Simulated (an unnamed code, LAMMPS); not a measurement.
## Amorphous Al2O3 (155 atoms): a reference run and its variants

Density of this cell: 2.70 g/cm³. The cell holds 155 atoms: 62 Al and 93 O. Cell: a = 12.482 Å, b = 12.482 Å, c = 12.482 Å, α = 90.0°, β = 90.0°, γ = 90.0°. 155 atoms (62 Al, 93 O) placed at random at 2.7 g/cm³, melted at 5000 K for 10 ps at fixed volume with the Morse and Coulomb pair potential with partial charges (Pedone, Malavasi, Menziani, Cormack and Segre, J. Phys. Chem. B 110, 11780 (2006)). Quenched from 5000 K to 300 K at 20 K/ps and fixed volume, held 5 ps, then minimised at fixed cell.

Geometry: as built.

Reference run: Kohn-Sham DFT, PBE, PAW (set soft_2), plane waves (unnamed code), cutoff 420 eV, Γ point, fixed occupations.

```
r.m.s. force component                           : 0.3785 eV/Å
pressure                                         : 1.599 GPa
gap (highest filled to lowest empty level) : 2.898 eV
SCF cycles                                       : 9
time                                             : 46 s on 4 threads of Arm Neoverse V2, shared host
```

**Question.** The same geometry is run again with each of these changes. How far do the results move, and how long does each run take?
- functional HSE06
- functional r2SCAN (500 eV)
- functional LDA
- functional PBEsol

Each row is set against the plane-wave reference (Kohn-Sham DFT, PBE, PAW (set soft_2), plane waves; r.m.s. force component 0.378 eV/Å). Times are for 4 threads of Arm Neoverse V2, shared host. The reference's time includes grids, which some other runs skip.

```
                       run  Δ force, r.m.s. (meV/Å)  share of r.m.s. force (%)  Δ pressure (GPa)  Δ gap (eV)  cycles    time  host memory (GiB)
                 reference                        -                          -                 -           -       9    46 s                2.8
          functional HSE06                     91.4                       24.1             -4.81        1.65      16  15 min                7.2
functional r2SCAN (500 eV)                     67.7                       17.9             -4.63       0.596      10    98 s                5.6
            functional LDA                      103                       27.2             -7.41      -0.134      10    45 s                2.6
         functional PBEsol                     35.1                       9.26             -3.03     -0.0919      10    47 s                2.8
```

Among the changes of functional, dispersion, potentials or spin set against this reference, functional LDA moves the forces most, by 103 meV/Å r.m.s. (27 %). The gap changes by +1.65 eV with HSE06. 

[Logs are printed without paths, hosts, clocks, repeated set-up lines and the standing remarks that a program may print on its own settings, such as how far it seeks lower states.]

[Hosts, paths, dates, database ids (printed as entryN), source tags and the programs' standing remarks are cut or masked in the printed files.]
